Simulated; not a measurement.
# Charge state +1 of As_Mg in MgF2 (P4_2/mnm), part 2 of 2

Wanted: the geometry of As_Mg at charge +1 in MgF2 (P4_2/mnm), and the states that it brings. We take a cell of 72 host atoms with 1 Mg taken out and 1 As put in.

Plane-wave PAW DFT, PBEsol; relaxation and single points of a defect supercell at fixed charge in a uniform background.

So far: The starting structure; Relaxing the atoms, PBEsol.

### 3. Single point

Level of this step: plane-wave PAW DFT, PBEsol; single point of a charged defect supercell on the structure relaxed with PBEsol; PAW set soft_1.

Defect states can disperse in a cell of this size, so the energy is taken again at a 2×2×2 shifted mesh, on the relaxed structure. This run also reports how far each state near the gap is spread.

The sampling is now a 2×2×2 shifted mesh.

qp1.point/input.yaml

```yaml
crystal:
  checkpoint: "../qp1.relax.run"
  host: checkpoint
total_charge: 1
basis:
  ecutwfc: 420
  xc_grid: 2
hamiltonian:
  xc: pbesol
  pseudopotentials: { kind: paw, paw: { folder: soft_1 }, xc_functional: pbe }
kpoints:
  mp_grid: { grid: [2, 2, 2], shift: [0.5, 0.5, 0.5] }
scf:
  occupations: { method: fermi_dirac, width: 0.01 }
  max_iter: 60
output:
  forces: true
  eigenvalues: true
  charged_corrections:
    epsilon: [2.03, 2.03, 2.06]
    static_epsilon: [5.73, 5.73, 4.84]
    defect_position: [0.5, 0.5, 0.666667]
  eigenstates: { localisation: true }
  populations: true
  band_densities: [{ bands: [v1, v1] }, { bands: [c1, c1] }]
  write_density: true
  write_potential: true
  volumetric_format: npy
checkpoint:
  read: "../qp1.relax.run"
  write: "../qp1.point.run"
  compress: false
  write_wavefunctions: false
  write_every: 100000
```

Command:

```console
> dft run input.yaml --threads 4 --pin off --max-ram 15073MiB --backend cpu --events-out ev --progress --plain --runs-dir out
```

Numbers of over 12 decimals in the logs are rounded to 6 here.

Log:

```text
[...]
crystal.checkpoint: the structure is that of <dir>, a `relax` run, at its step 6: its result, under pbesol at a charge of 1 e; 72 atoms read, 0 with a starting moment; crystal.structure_sha256 for this input is
[...]
Crystal: 72 atoms, lattice volume = 791.292 Å³
Basis set: ecut = 420 eV, 15483 PW (Γ), exchange–correlation on 128×128×128 points (8 copies of the dense FFT grid, shifted against one another)
Bands: 362, of which v1, the nominal top of the filled ones, is band 290 counted from 1 (289 counted from 0)
Symmetry: 1 space group operations
[...]
k-points: 4 of 8 (time reversal used)
[...]
Stability of the state it starts from, as read at its close in the unpolarized treatment: not read negative (Ritz values of 1 − χ₀K, real part plus size of imaginary part, from 1.1 to 1.5, by its mixing steps under no symmetry)
[...]
iter 1 solved again at ethr=2.97e-8 eV; its pass at ethr=3.10e-3 eV (dr2=1.72e-4 eV) is discarded
[...]
SCF iter   3: F=-87331.402265 eV  HF=-87331.402265 eV  |F-HF|=1.05e-7  |Δ(HF+E_count)|=   4.16e-7  Δρ=4.64e-6  dr2=4.37e-8  ethr=1.72e-11  ⟨swp⟩=9.8  Hψ=9150  notcnv=0
SCF 1 converged in 3 iterations: F = -87331.402265 eV  dr2 = 4.37e-8
[...]
SCF converged after 3 iterations
Free energy (F): -87331.402265 eV
[...]
Internal energy: -87331.402265 eV  (E = F + TS)
E sigma→0 (E₀):  -87331.402265 eV
Fermi energy:    5.799978 eV
[...]
--- Forces (eV/Å), atoms counted from 1 ---
  atom   1  Mg    -0.00120454    -0.00060982     0.00087878
  atom   2  Mg    -0.00093380     0.00089229    -0.00021412
  [... 12 atoms left out ...]
  atom  15  F     -0.00648305    -0.00497492     0.00053263
  [... 12 atoms left out ...]
  atom  28  F      0.00073721    -0.00023258     0.00196038
  [... 5 atoms left out ...]
  atom  34  F      0.00233143    -0.00034197    -0.00270385
  [... 13 atoms left out ...]
  atom  48  F     -0.00080817    -0.00007683     0.00051309
  [... 2 atoms left out ...]
  atom  51  F      0.00027008    -0.00043542     0.00026369
  [... 2 atoms left out ...]
  atom  54  F     -0.00090769     0.00064642    -0.00130110
  [... 1 atom left out ...]
  atom  56  Mg    -0.00013488    -0.00007183    -0.00468795
  [... 5 atoms left out ...]
  atom  62  Mg     0.00048971     0.00006391     0.00501803
  [... 5 atoms left out ...]
  atom  68  As     0.00018715    -0.00015598    -0.00012866
  [... 2 atoms left out ...]
  atom  71  F      0.00397460     0.00395351     0.00020997
  [... 1 atom left out ...]
  max |Σ_I F_I| component: 1.98e-5 eV/Å
[...]
F Makov-Payne    = n/a  (the rows are of the electrons' constant alone; dft place-levels tells what screens the charge)
[...]
--- Band table (eV) ---
[...]
[... further k-points left out ...]
--- Löwdin populations: 72 sites ---
  site symbol       q [e]
     0     Mg      8.3423
     1     Mg      8.3412
  [... 12 atoms left out ...]
    14      F      7.6021
  [... 12 atoms left out ...]
    27      F      7.6043
  [... 5 atoms left out ...]
    33      F      7.6046
  [... 13 atoms left out ...]
    47      F      7.6036
  [... 2 atoms left out ...]
    50      F      7.7743
  [... 2 atoms left out ...]
    53      F      7.6038
  [... 1 atom left out ...]
    55     Mg      8.3442
  [... 5 atoms left out ...]
    61     Mg      8.3442
  [... 5 atoms left out ...]
    67     As     13.5117
  [... 2 atoms left out ...]
    70      F      7.6023
  [... 1 atom left out ...]
  spilling = 0.004221 (of n_electrons = 580.000000)
--- Band densities, each state counted as filled ---
  window                                       electrons  max residual (eV)  cut levels
  bands: [v1, v1]                               2.000000             1.4e-9           0
  bands: [c1, c1]                               2.000000             1.1e-4           0
```

Run time: 50 s. Hardware: 4 threads of Intel Xeon Platinum 8259CL at 2.50GHz (Skylake/Cascade Lake), shared host; peak memory 5.1 GiB.

Under PBEsol at a 2×2×2 shifted mesh the largest force component on this structure is 0.01 eV/Å.

From eigenstates.tsv, first k-point; energies on the run's zero. The participation number counts the atoms that a state is spread over, of 72; bands count from 0.

```tsv
spin	band	energy (eV)	occupation	participation	largest share on	share
both	284	2.035	2.00	25.7	F72	0.06
both	285	2.102	2.00	35.0	F69	0.05
both	286	2.110	2.00	24.2	F58	0.07
both	287	2.136	2.00	20.8	F4	0.06
both	288	2.313	2.00	36.7	F24	0.04
both	289	3.309	2.00	7.5	As68	0.24
both	290	8.295	0.00	3.6	As68	0.49
both	291	9.019	0.00	4.1	As68	0.44
both	292	9.255	0.00	4.6	As68	0.42
both	293	10.123	0.00	65.0	As68	0.05
both	294	11.256	0.00	56.0	F41	0.02
```

Under PBEsol at the first k-point of a 2×2×2 shifted mesh, the highest filled state is spread over 8 of 72 atoms, and the lowest empty one, 4.99 eV above it, is spread over 4 of 72 atoms.

Valence electrons by atom (Löwdin), nearest atoms first, with the excess over far atoms of the same element, which can also hold differences between inequivalent host sites (the log counts sites from 0):

```tsv
atom	distance from the centre (Å)	electrons	excess
As68	0.00	13.512	-
F71	2.03	7.602	-0.173
F15	2.03	7.602	-0.173
F48	2.05	7.604	-0.171
F54	2.05	7.604	-0.171
F28	2.05	7.604	-0.171
F34	2.05	7.605	-0.170
Mg56	3.13	8.344	0.002
```

Smooth density of the highest filled band in the ab plane at fractional z = 0.667, through the centre, with atoms of Mg and F and As within 0.45 Å of it.

Values in units of 1e-1 Å⁻³, 13 rows by 16 columns, each cell a mean:
```
 0.0  0.0  0.0  0.0  0.0  0.0  0.0  0.0  0.0  0.0  0.0  0.0  0.0  0.0  0.0  0.0
 0.0  0.0  0.0  0.0  0.0  0.0  0.0  0.0  0.0  0.0  0.0  0.0  0.0  0.2  0.2  0.0
 0.0  0.0  0.0  0.0  0.0  0.0  0.0  0.0  0.0  0.0  0.0  0.0  0.0  0.2  0.0  0.0
 0.0  0.0  0.0  0.0  0.0  0.0  0.0  0.0  0.0  0.0  0.7  0.9  0.1  0.0  0.0  0.0
 0.0  0.0  0.0  0.0  0.0  0.0  0.0  0.1  0.1  0.9  4.3  1.0  0.1  0.0  0.0  0.0
 0.0  0.0  0.0  0.0  0.0  0.0  0.4  1.2  1.1  0.5  0.4  0.0  0.0  0.0  0.0  0.0
 0.0  0.0  0.0  0.0  0.0  0.0  0.7  0.6 -0.3  1.2  0.1  0.0  0.0  0.0  0.0  0.0
 0.0  0.0  0.0  0.0  0.0  1.0  0.8  0.7  1.1  0.5  0.0  0.0  0.0  0.0  0.0  0.0
 0.0  0.0  0.0  0.0  0.6  3.4  1.8  0.0  0.1  0.0  0.0  0.0  0.0  0.0  0.0  0.0
 0.0  0.0  0.0  0.0  0.2  0.5  0.0  0.0  0.0  0.0  0.0  0.0  0.0  0.0  0.0  0.0
 0.0  0.0  0.2  0.1  0.0  0.0  0.0  0.0  0.0  0.0  0.0  0.0  0.0  0.0  0.0  0.0
 0.0  0.1  0.2  0.0  0.0  0.0  0.0  0.0  0.0  0.0  0.0  0.0  0.0  0.0  0.0  0.0
 0.0  0.0  0.0  0.0  0.0  0.0  0.0  0.0  0.0  0.0  0.0  0.0  0.0  0.0  0.0  0.0
```
Columns run along a (9.3 Å), rows up along b (9.3 Å). Atoms in or near the plane, at fractional coordinates: Mg at (0.00, 0.00), F at (0.35, 0.35), F at (0.15, 0.15), Mg at (0.00, 0.50), F at (0.35, 0.84), F at (0.15, 0.65), Mg at (0.50, 0.00), F at (0.84, 0.35), F at (0.65, 0.15), As at (0.50, 0.50), F at (0.85, 0.85), F at (0.65, 0.65).

Smooth density of the lowest empty band in the ab plane at fractional z = 0.667, through the centre, with atoms of Mg and F and As within 0.45 Å of it.

Ten even steps from '0' (-0.03 Å⁻³) to '9' (0.49 Å⁻³), each cell a mean:
```
00000000000000000000000000
00000000000000000000000000
00000000000000000000000000
00000000000000000000000000
00000000000000000000000000
00000000000000000000000000
00000000000000000000000000
00000000000111002100000000
00000000011332100210000000
00000000014774100000000000
00000000126963111000000000
00000000125610242100000000
00000000012211684100000000
00000000000026973100000000
00000000100024532100000000
00000000111011211000000000
00000000011000000000000000
00000000000000000000000000
00000000000000000000000000
00000000000000000000000000
00000000000000000000000000
00000000000000000000000000
00000000000000000000000000
00000000000000000000000000
```
Columns run along a (9.3 Å), rows up along b (9.3 Å). Atoms in or near the plane, at fractional coordinates: Mg at (0.00, 0.00), F at (0.35, 0.35), F at (0.15, 0.15), Mg at (0.00, 0.50), F at (0.35, 0.84), F at (0.15, 0.65), Mg at (0.50, 0.00), F at (0.84, 0.35), F at (0.65, 0.15), As at (0.50, 0.50), F at (0.85, 0.85), F at (0.65, 0.65).

Electrostatic potential energy in the ab plane at fractional z = 0.667, through the centre, with atoms of Mg and F and As within 0.45 Å of it. With pseudopotentials it is smooth inside the atoms' cores, unlike the true potential.

Ten even steps from '0' (-44 eV) to '9' (11 eV), each cell a mean:
```
01689999998400179999999840
46899999988754689999987875
88999998324888899999831488
99999996102899999999610289
99999998325999999999843599
99999999889999999999988999
99976899999999996579999999
99721389999999961038999999
99610389999988861038999999
78854799998765675579999987
13789999997577668999999861
00689999986699858999999830
01689999997589758999999840
46899999877656578999987875
88999997324877789999722488
99999995102899999999610389
99999997325999999999833699
99999999889999999999988999
99976899999999996579999999
99621489999999961148999999
99510399999999951149999999
78854799999877885589999987
13799999998621379999999861
00689999998300068999999830
```
Columns run along a (9.3 Å; values clipped at the 3rd and 97th percentile), rows up along b (9.3 Å). Atoms in or near the plane, at fractional coordinates: Mg at (0.00, 0.00), F at (0.35, 0.35), F at (0.15, 0.15), Mg at (0.00, 0.50), F at (0.35, 0.84), F at (0.15, 0.65), Mg at (0.50, 0.00), F at (0.84, 0.35), F at (0.65, 0.15), As at (0.50, 0.50), F at (0.85, 0.85), F at (0.65, 0.65).

From the caveats of place-levels on the PBEsol run of this state at a 2×2×2 shifted mesh, each cut to its opening words:

- charge +1: its alignment with the host at atomic sites is doubtful: the mean over the far sites moves by +0.0676 eV from their farther parts to their nearer, more than [...]
- charge +1: its displacements don't fall off away from the defect: farther atoms stand 0.019 Å off the host's places

### 4. What came out

```
charge                                                                 : +1
total moment                                                           : none, the run has no spin polarisation
energy gained in the first finished relaxation of this state as set up : 1.32 eV, from the randomly displaced start
largest displacement from the ideal sites                              : 0.08 Å
neighbours of As68                                                     : F 2.03, F 2.03, F 2.05, F 2.05, F 2.05, F 2.05 Å
correction by place-levels, image charge and alignment (PBEsol)        : 0.54 eV
move of As68 off its site                                              : 0.00 Å
highest filled state at the first k-point                              : spread over 8 of 72 atoms
lowest empty state at the first k-point                                : 4.99 eV above it, spread over 4 of 72 atoms
```

**Reading.** At charge +1 the cell relaxes by 1.32 eV from its start (a figure that depends in part on that start) in its first finished relaxation; after the last one (PBEsol) atoms stand up to 0.08 Å from the ideal sites; at the first k-point the highest filled state is spread over 8 of 72 atoms and the lowest empty one lies 4.99 eV above it. place-levels (PBEsol) holds charge +1 at 0 μB, and puts (+2/+1) at 0.21 eV and (+1/0) at 4.86 eV above the valence top, with a gap of 6.89 eV. The energy fell by 1.318 eV from the randomly displaced start; against the sites as typed, Mg61 ends farthest off, by 0.08 Å, once the mean shift is taken out. Against a neutral run at the same places, place-levels reads the difference in charge as narrow (1.46 Å where it is widest against the cell, wide from 1.59 Å); the carrier so read can be that of either run. What this leaves open: PBEsol makes the gap too small and tends to spread out bound carriers.

[Logs are printed without paths, hosts, clocks, repeated set-up lines and the standing remarks that a program may print on its own settings, such as how far it seeks lower states.]

[Hosts, paths, dates, database ids (printed as entryN), source tags and the programs' standing remarks are cut or masked in the printed files.]

[A defect's name tells the site on which it was built; relaxed atoms can leave that site.]

[For some hosts the program warned that the k-mesh of the response run may be too coarse for force constants and the static dielectric constant; such warnings are not shown here.]
